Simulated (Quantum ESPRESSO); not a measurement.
# GaN: band edges against volume

How do the gap and the masses of GaN follow its volume? The cell was relaxed beforehand at this level; its volume lies 2.9 % over that of the starting entry.

Calculated with Quantum ESPRESSO 7.5; DFT PBE, scalar-relativistic, plane waves, PseudoDojo norm-conserving pseudopotentials, table sr-pbe-0.4.1-standard.

**1. Set-up**

Symmetry: F-43m, No. 216, cubic system. Conventional cell: a = 4.549 Å, b = 4.549 Å, c = 4.549 Å, α = 90.00°, β = 90.00°, γ = 90.00°. Ga has 4 N at 1.97 Å nearest. Nearest to N lie 4 Ga at 1.97 Å. Farther neighbours and most contacts between anions are not listed.

**2. Ground state**

The ground state of the cell from which the strained cells are made.

File scf.in:

```
&control
   calculation = 'scf'
   prefix = 'x'
   outdir = './tmp'
   pseudo_dir = './pseudo'
   tprnfor = .true.
   tstress = .true.
/
&system
   ibrav = 0
   nat = 2
   ntyp = 2
   ecutwfc = 84.0
   occupations = 'fixed'
   nbnd = 11
/
&electrons
   conv_thr = 1.0d-12
   mixing_beta = 0.7
   electron_maxstep = 100
/
ATOMIC_SPECIES
 Ga     69.7230  Ga.upf
 N      14.0070  N.upf
CELL_PARAMETERS angstrom
     0.000000000    2.274735480    2.274735480
     2.274735480    0.000000000    2.274735480
     2.274735480    2.274735480    0.000000000
ATOMIC_POSITIONS crystal
 Ga     0.000000000   0.000000000   0.000000000
 N      0.250000000   0.250000000   0.250000000
K_POINTS automatic
 8 8 8 0 0 0
```

Command:

```sh
$ OMP_NUM_THREADS=1 mpirun -n 4 pw.x -nk 4 -in scf.in > scf.out
```

The program printed:

```text
Program PWSCF v.7.5

     This program is part of the open-source Quantum ESPRESSO suite
     for quantum simulation of materials; please cite
         "P. Giannozzi et al., J. Phys.:Condens. Matter 21 395502 (2009);
         "P. Giannozzi et al., J. Phys.:Condens. Matter 29 465901 (2017);
         "P. Giannozzi et al., J. Chem. Phys. 152 154105 (2020);
     in publications or presentations arising from this work. More details at

     Message from routine setup:
[...]
Total force =     0.000000     Total SCF correction =     0.000000

     Computing stress (Cartesian axis) and pressure

          total   stress  (Ry/bohr**3)                   (kbar)     P=        0.15
   0.00000099  -0.00000000  -0.00000000            0.15       -0.00       -0.00
  -0.00000000   0.00000099  -0.00000000           -0.00        0.15       -0.00
  -0.00000000  -0.00000000   0.00000099           -0.00       -0.00        0.15

     Writing all to output data dir ./tmp/x.save/ :
     XML data file, charge density, pseudopotentials, collected wavefunctions

   JOB DONE.
[key lines of the parts left out:]
!    total energy              =    -173.76054959 Ry
convergence has been achieved in  16 iterations
```

The job ended after 4.7 s (4 MPI ranks of Arm Neoverse V2, shared host; peak memory 0.08 GiB; 18 s of CPU time).

Numbers from this step:

```
free energy                  : -2364.1327 eV
energy per atom              : -1182.0664 eV
volume per atom              : 11.77 Å³
pressure                     : 0.015 GPa
gap on the ground-state mesh : 1.575 eV
```

At this level the gap is 1.57 eV on the k-mesh of the self-consistent run, which can miss the band edges.

**3. Cell, V/V0 = 1**

The unstrained member of the series.

scf.in: that of step 2 with these lines changed.

```diff
@@ -13,7 +13,8 @@
    ecutwfc = 84.0
-   occupations = 'fixed'
-   nbnd = 11
+   occupations = 'smearing'
+   smearing = 'gaussian'
+   degauss = 0.001
 /
 &electrons
-   conv_thr = 1.0d-12
+   conv_thr = 1.0d-10
    mixing_beta = 0.7
```

The program printed:

```text
[banner, memory and clock lines left out]
Program PWSCF v.7.5

     Message from routine setup:
     using ibrav=0 with symmetry is DISCOURAGED, use correct ibrav instead

     G-vector sticks info

     bravais-lattice index     =            0
     lattice parameter (alat)  =       6.0792  a.u.
     unit-cell volume          =     158.8617 (a.u.)^3
     number of atoms/cell      =            2
     number of atomic types    =            2
[...]
Total force =     0.000000     Total SCF correction =     0.000000

     Computing stress (Cartesian axis) and pressure

          total   stress  (Ry/bohr**3)                   (kbar)     P=        0.15
   0.00000101  -0.00000000  -0.00000000            0.15       -0.00       -0.00
  -0.00000000   0.00000101  -0.00000000           -0.00        0.15       -0.00
  -0.00000000  -0.00000000   0.00000101           -0.00       -0.00        0.15

     XML data file, charge density, pseudopotentials, collected wavefunctions
[key lines of the parts left out:]
!    total energy              =    -173.76054959 Ry
the Fermi energy is    10.9899 ev
convergence has been achieved in  12 iterations
```

Wall time 4.1 s (4 MPI ranks); peak memory 0.08 GiB.

The pressure is 0.01 GPa.

The run ends at a pressure of 0.01 GPa.

**4. Band edges, V/V0 = 1**

The curvature is taken from levels at small steps around each extremum, in 13 directions and at two step lengths.

File bands.in:

```
&control
  verbosity = 'high'
   calculation = 'bands'
   prefix = 'x'
   outdir = './tmp'
   pseudo_dir = './pseudo'
/
&system
  nbnd = 17
   ibrav = 0
   nat = 2
   ntyp = 2
   ecutwfc = 84.0
   occupations = 'smearing'
   smearing = 'gaussian'
   degauss = 0.001
/
&electrons
  diago_full_acc = .true.
  diago_thr_init = 1.0d-9
   conv_thr = 1.0d-10
   mixing_beta = 0.7
   electron_maxstep = 100
/
ATOMIC_SPECIES
 Ga     69.7230  Ga.upf
 N      14.0070  N.upf
CELL_PARAMETERS angstrom
     0.000000000    2.274735480    2.274735480
     2.274735480    0.000000000    2.274735480
     2.274735480    2.274735480    0.000000000
ATOMIC_POSITIONS crystal
 Ga     0.000000000   0.000000000   0.000000000
 N      0.250000000   0.250000000   0.250000000
K_POINTS crystal
 106
   0.000000000  0.000000000  0.000000000 1
   0.000000000  0.002896283  0.002896283 1
   0.002896283  0.000000000  0.002896283 1
   0.002896283  0.002896283  0.000000000 1
   0.002047981  0.002047981  0.004095963 1
  -0.002047981  0.002047981  0.000000000 1
   0.002047981  0.004095963  0.002047981 1
  -0.002047981  0.000000000  0.002047981 1
      [... 98 more points cut here ...]
```

Command:

```sh
$ OMP_NUM_THREADS=1 mpirun -n 4 pw.x -nk 4 -in bands.in > bands.out
```

The program printed:

```text
[banner, memory and clock lines left out]
Program PWSCF v.7.5

     Atomic positions and unit cell read from directory:
     ./tmp/x.save/

     Message from routine setup:
     using ibrav=0 with symmetry is DISCOURAGED, use correct ibrav instead

     G-vector sticks info

     bravais-lattice index     =            0
     lattice parameter (alat)  =       6.0792  a.u.
     unit-cell volume          =     158.8617 (a.u.)^3
     number of atoms/cell      =            2
     number of atomic types    =            2
     number of electrons       =        18.00
[...]
k = 0.0041-0.0000 0.0000 (  2085 PWs)   bands (ev):

    -5.5279  -3.3958  -3.3958  -3.3958  -3.1161  -3.1160  10.1424  10.1438
[...]
28.7716

          k =-0.0000 0.0041 0.0000 (  2085 PWs)   bands (ev):

[...]
28.7716

          k = 0.0000-0.0000 0.0041 (  2085 PWs)   bands (ev):

[...]
28.7716

     [... levels at further points cut ...]
          k = 0.0089-0.0089-0.0089 (  2085 PWs)   bands (ev):

    -5.5264  -3.3956  -3.3956  -3.3952  -3.1161  -3.1161  10.1170  10.1424
    10.1424  11.7424  20.3089  20.3213  20.3213  27.3906  28.7090  28.7090
    28.7562

     XML data file, pseudopotentials, collected wavefunctions
```

Elapsed: 7.6 s, on 4 MPI ranks; peak memory 0.09 GiB.

Principal masses from central differences at 0.008 and 0.03 1/Å; none where several bands meet, where no mass tensor could be fitted or where the gap at the point is too small for a parabola; 0.04 and 0.08 1/Å away from Γ, extrapolated to zero step, since the plane-wave count jumps with k. Band extrema:

```tsv
band	point	k1	k2	k3	valleys in the zone	degeneracy	E - E_VBM (eV)	direct gap there (eV)	m1 (m_e)	m2 (m_e)	m3 (m_e)	DOS mass of one valley (m_e)	conductivity mass (m_e)	non-parabolicity (1/eV)
conduction	Γ	0	0	0	1	1	1.575	1.575	0.144	0.144	0.144	0.144	0.144	-
valence	Γ	0	0	0	1	3	0	1.575	-	-	-	-	-	-
```

The gap is 1.575 eV. Spin–orbit coupling, left out, would remix the top valence bands.

**5. Cell, V/V0 = 0.98**

The volume is imposed; shape and ions relax where symmetry leaves them free.

The cell differs from the one that the last finished run ended in (a 3.217 → 3.195 Å, b 3.217 → 3.195 Å, c 3.217 → 3.195 Å).

scf.in: that of step 3 with these lines changed.

```diff
@@ -26,5 +26,5 @@
 CELL_PARAMETERS angstrom
-     0.000000000    2.274735480    2.274735480
-     2.274735480    0.000000000    2.274735480
-     2.274735480    2.274735480    0.000000000
+     0.000000000    2.259468339    2.259468339
+     2.259468339    0.000000000    2.259468339
+     2.259468339    2.259468339    0.000000000
 ATOMIC_POSITIONS crystal
```

Command:

```sh
$ OMP_NUM_THREADS=1 mpirun -n 4 pw.x -nk 4 -in scf.in > scf.out
```

The program printed:

```text
[banner, memory and clock lines left out]
Program PWSCF v.7.5

     Message from routine setup:
     using ibrav=0 with symmetry is DISCOURAGED, use correct ibrav instead

     G-vector sticks info

     bravais-lattice index     =            0
     lattice parameter (alat)  =       6.0384  a.u.
     unit-cell volume          =     155.6845 (a.u.)^3
     number of atoms/cell      =            2
     number of atomic types    =            2
[...]
Total force =     0.000000     Total SCF correction =     0.000000

     Computing stress (Cartesian axis) and pressure

          total   stress  (Ry/bohr**3)                   (kbar)     P=       36.57
   0.00024859   0.00000000   0.00000000           36.57        0.00        0.00
   0.00000000   0.00024859   0.00000000            0.00       36.57        0.00
   0.00000000   0.00000000   0.00024859            0.00        0.00       36.57

     XML data file, charge density, pseudopotentials, collected wavefunctions
[key lines of the parts left out:]
!    total energy              =    -173.76015698 Ry
the Fermi energy is    11.3556 ev
convergence has been achieved in  11 iterations
```

Elapsed: 3.9 s, on 4 MPI ranks; peak memory 0.19 GiB.

The pressure is 3.66 GPa.

The run ends at a pressure of 3.66 GPa.

**6. Band edges, V/V0 = 0.98**

File bands.in:

```
&control
  verbosity = 'high'
   calculation = 'bands'
   prefix = 'x'
   outdir = './tmp'
   pseudo_dir = './pseudo'
/
&system
  nbnd = 17
   ibrav = 0
   nat = 2
   ntyp = 2
   ecutwfc = 84.0
   occupations = 'smearing'
   smearing = 'gaussian'
   degauss = 0.001
/
&electrons
  diago_full_acc = .true.
  diago_thr_init = 1.0d-9
   conv_thr = 1.0d-10
   mixing_beta = 0.7
   electron_maxstep = 100
/
ATOMIC_SPECIES
 Ga     69.7230  Ga.upf
 N      14.0070  N.upf
CELL_PARAMETERS angstrom
     0.000000000    2.259468339    2.259468339
     2.259468339    0.000000000    2.259468339
     2.259468339    2.259468339    0.000000000
ATOMIC_POSITIONS crystal
 Ga     0.000000000   0.000000000   0.000000000
 N      0.250000000   0.250000000   0.250000000
K_POINTS crystal
 106
   0.000000000  0.000000000  0.000000000 1
   0.000000000  0.002876844  0.002876844 1
   0.002876844  0.000000000  0.002876844 1
   0.002876844  0.002876844  0.000000000 1
   0.002034236  0.002034236  0.004068472 1
  -0.002034236  0.002034236  0.000000000 1
   0.002034236  0.004068472  0.002034236 1
  -0.002034236  0.000000000  0.002034236 1
      [... 98 more points cut here ...]
```

Command:

```sh
$ OMP_NUM_THREADS=1 mpirun -n 4 pw.x -nk 4 -in bands.in > bands.out
```

The program printed:

```text
[banner, memory and clock lines left out]
Program PWSCF v.7.5

     Atomic positions and unit cell read from directory:
     ./tmp/x.save/

     Message from routine setup:
     using ibrav=0 with symmetry is DISCOURAGED, use correct ibrav instead

     G-vector sticks info

     bravais-lattice index     =            0
     lattice parameter (alat)  =       6.0384  a.u.
     unit-cell volume          =     155.6845 (a.u.)^3
     number of atoms/cell      =            2
     number of atomic types    =            2
     number of electrons       =        18.00
[...]
k = 0.0041 0.0000-0.0000 (  2085 PWs)   bands (ev):

    -5.3757  -3.0947  -3.0947  -3.0947  -2.7960  -2.7960  10.4617  10.4630
[...]
29.2434

          k = 0.0000 0.0041-0.0000 (  2085 PWs)   bands (ev):

[...]
29.2434

          k =-0.0000 0.0000 0.0041 (  2085 PWs)   bands (ev):

[...]
29.2434

     [... levels at further points cut ...]
          k = 0.0088-0.0088-0.0088 (  2049 PWs)   bands (ev):

    -5.3741  -3.0945  -3.0945  -3.0941  -2.7960  -2.7960  10.4376  10.4616
    10.4616  12.1918  20.7578  20.7701  20.7701  27.9820  29.1814  29.1814
    29.2294

     XML data file, pseudopotentials, collected wavefunctions
```

The job ended after 7.5 s (4 MPI ranks; peak memory 0.19 GiB).

Principal masses from central differences at 0.008 and 0.03 1/Å; none where several bands meet, where no mass tensor could be fitted or where the gap at the point is too small for a parabola; 0.04 and 0.08 1/Å away from Γ, extrapolated to zero step, since the plane-wave count jumps with k. Band extrema:

```tsv
band	point	k1	k2	k3	valleys in the zone	degeneracy	E - E_VBM (eV)	direct gap there (eV)	m1 (m_e)	m2 (m_e)	m3 (m_e)	DOS mass of one valley (m_e)	conductivity mass (m_e)	non-parabolicity (1/eV)
conduction	Γ	0	0	0	1	1	1.707	1.707	0.154	0.154	0.154	0.154	0.154	-
valence	Γ	0	0	0	1	3	0	1.707	-	-	-	-	-	-
```

The gap is 1.707 eV, +132 meV against the first member of the series.

**7. Cell, V/V0 = 1.02**

The cell differs from the one that the last finished run ended in (a 3.195 → 3.238 Å, b 3.195 → 3.238 Å, c 3.195 → 3.238 Å).

scf.in: that of step 5 with these lines changed.

```diff
@@ -26,5 +26,5 @@
 CELL_PARAMETERS angstrom
-     0.000000000    2.259468339    2.259468339
-     2.259468339    0.000000000    2.259468339
-     2.259468339    2.259468339    0.000000000
+     0.000000000    2.289800392    2.289800392
+     2.289800392    0.000000000    2.289800392
+     2.289800392    2.289800392    0.000000000
 ATOMIC_POSITIONS crystal
```

Command:

```sh
$ OMP_NUM_THREADS=1 mpirun -n 4 pw.x -nk 4 -in scf.in > scf.out
```

The program printed:

```text
[banner, memory and clock lines left out]
Program PWSCF v.7.5

     Message from routine setup:
     using ibrav=0 with symmetry is DISCOURAGED, use correct ibrav instead

     G-vector sticks info

     bravais-lattice index     =            0
     lattice parameter (alat)  =       6.1194  a.u.
     unit-cell volume          =     162.0390 (a.u.)^3
     number of atoms/cell      =            2
     number of atomic types    =            2
[...]
Total force =     0.000000     Total SCF correction =     0.000000

     Computing stress (Cartesian axis) and pressure

          total   stress  (Ry/bohr**3)                   (kbar)     P=      -32.57
  -0.00022138  -0.00000000  -0.00000000          -32.57       -0.00       -0.00
  -0.00000000  -0.00022138   0.00000000           -0.00      -32.57        0.00
  -0.00000000  -0.00000000  -0.00022138           -0.00       -0.00      -32.57

     XML data file, charge density, pseudopotentials, collected wavefunctions
[key lines of the parts left out:]
!    total energy              =    -173.76019662 Ry
the Fermi energy is    10.6372 ev
convergence has been achieved in  11 iterations
```

The job ended after 3.9 s (4 MPI ranks; peak memory 0.19 GiB).

The pressure is -3.26 GPa.

The run ends at a pressure of -3.26 GPa.

**8. Band edges, V/V0 = 1.02**

File bands.in:

```
&control
  verbosity = 'high'
   calculation = 'bands'
   prefix = 'x'
   outdir = './tmp'
   pseudo_dir = './pseudo'
/
&system
  nbnd = 17
   ibrav = 0
   nat = 2
   ntyp = 2
   ecutwfc = 84.0
   occupations = 'smearing'
   smearing = 'gaussian'
   degauss = 0.001
/
&electrons
  diago_full_acc = .true.
  diago_thr_init = 1.0d-9
   conv_thr = 1.0d-10
   mixing_beta = 0.7
   electron_maxstep = 100
/
ATOMIC_SPECIES
 Ga     69.7230  Ga.upf
 N      14.0070  N.upf
CELL_PARAMETERS angstrom
     0.000000000    2.289800392    2.289800392
     2.289800392    0.000000000    2.289800392
     2.289800392    2.289800392    0.000000000
ATOMIC_POSITIONS crystal
 Ga     0.000000000   0.000000000   0.000000000
 N      0.250000000   0.250000000   0.250000000
K_POINTS crystal
 106
   0.000000000  0.000000000  0.000000000 1
   0.000000000  0.002915464  0.002915464 1
   0.002915464  0.000000000  0.002915464 1
   0.002915464  0.002915464  0.000000000 1
   0.002061545  0.002061545  0.004123089 1
  -0.002061545  0.002061545  0.000000000 1
   0.002061545  0.004123089  0.002061545 1
  -0.002061545  0.000000000  0.002061545 1
      [... 98 more points cut here ...]
```

Command:

```sh
$ OMP_NUM_THREADS=1 mpirun -n 4 pw.x -nk 4 -in bands.in > bands.out
```

The program printed:

```text
[banner, memory and clock lines left out]
Program PWSCF v.7.5

     Atomic positions and unit cell read from directory:
     ./tmp/x.save/

     Message from routine setup:
     using ibrav=0 with symmetry is DISCOURAGED, use correct ibrav instead

     G-vector sticks info

     bravais-lattice index     =            0
     lattice parameter (alat)  =       6.1194  a.u.
     unit-cell volume          =     162.0390 (a.u.)^3
     number of atoms/cell      =            2
     number of atomic types    =            2
     number of electrons       =        18.00
[...]
k = 0.0041 0.0000-0.0000 (  2085 PWs)   bands (ev):

    -5.6747  -3.6878  -3.6878  -3.6878  -3.4257  -3.4257   9.8361   9.8376
[...]
28.3164

          k = 0.0000 0.0041-0.0000 (  2085 PWs)   bands (ev):

[...]
28.3164

          k =-0.0000 0.0000 0.0041 (  2085 PWs)   bands (ev):

[...]
28.3164

     [... levels at further points cut ...]
          k = 0.0089-0.0089-0.0089 (  2085 PWs)   bands (ev):

    -5.6732  -3.6876  -3.6876  -3.6872  -3.4257  -3.4257   9.8092   9.8362
     9.8362  11.3090  19.8762  19.8886  19.8886  26.8181  28.2533  28.2533
    28.2998

     XML data file, pseudopotentials, collected wavefunctions
```

Wall time 7.7 s (4 MPI ranks); peak memory 0.19 GiB.

Principal masses from central differences at 0.008 and 0.03 1/Å; none where several bands meet, where no mass tensor could be fitted or where the gap at the point is too small for a parabola; 0.04 and 0.08 1/Å away from Γ, extrapolated to zero step, since the plane-wave count jumps with k. Band extrema:

```tsv
band	point	k1	k2	k3	valleys in the zone	degeneracy	E - E_VBM (eV)	direct gap there (eV)	m1 (m_e)	m2 (m_e)	m3 (m_e)	DOS mass of one valley (m_e)	conductivity mass (m_e)	non-parabolicity (1/eV)
conduction	Γ	0	0	0	1	1	1.446	1.446	0.134	0.134	0.134	0.134	0.134	-
valence	Γ	0	0	0	1	3	0	1.446	-	-	-	-	-	-
```

The gap is 1.446 eV, -129 meV against the first member of the series.

**9. Cell, V/V0 = 0.96**

The cell differs from the one that the last finished run ended in (a 3.238 → 3.173 Å, b 3.238 → 3.173 Å, c 3.238 → 3.173 Å).

scf.in: that of step 7 with these lines changed.

```diff
@@ -26,5 +26,5 @@
 CELL_PARAMETERS angstrom
-     0.000000000    2.289800392    2.289800392
-     2.289800392    0.000000000    2.289800392
-     2.289800392    2.289800392    0.000000000
+     0.000000000    2.243992043    2.243992043
+     2.243992043    0.000000000    2.243992043
+     2.243992043    2.243992043    0.000000000
 ATOMIC_POSITIONS crystal
```

Command:

```sh
$ OMP_NUM_THREADS=1 mpirun -n 4 pw.x -nk 4 -in scf.in > scf.out
```

The program printed:

```text
[banner, memory and clock lines left out]
Program PWSCF v.7.5

     Message from routine setup:
     using ibrav=0 with symmetry is DISCOURAGED, use correct ibrav instead

     G-vector sticks info

     bravais-lattice index     =            0
     lattice parameter (alat)  =       5.9970  a.u.
     unit-cell volume          =     152.5073 (a.u.)^3
     number of atoms/cell      =            2
     number of atomic types    =            2
[...]
Total force =     0.000000     Total SCF correction =     0.000000

     Computing stress (Cartesian axis) and pressure

          total   stress  (Ry/bohr**3)                   (kbar)     P=       77.20
   0.00052477  -0.00000000   0.00000000           77.20       -0.00        0.00
  -0.00000000   0.00052477   0.00000000           -0.00       77.20        0.00
   0.00000000   0.00000000   0.00052477            0.00        0.00       77.20

     XML data file, charge density, pseudopotentials, collected wavefunctions
[key lines of the parts left out:]
!    total energy              =    -173.75893294 Ry
the Fermi energy is    11.7352 ev
convergence has been achieved in  12 iterations
```

Wall time 4.1 s (4 MPI ranks); peak memory 0.19 GiB; 16 s of CPU time.

The pressure is 7.72 GPa.

The run ends at a pressure of 7.72 GPa.

(Continued in part 2 of 3.)

[Launcher and loader lines and one remark on files are left out of these logs.]

[Logs are printed without paths, hosts, clocks, repeated set-up lines and the standing remarks that a program may print on its own settings, such as how far it seeks lower states.]

[Hosts, paths, dates, database ids (printed as entryN), source tags and the programs' standing remarks are cut or masked in the printed files.]
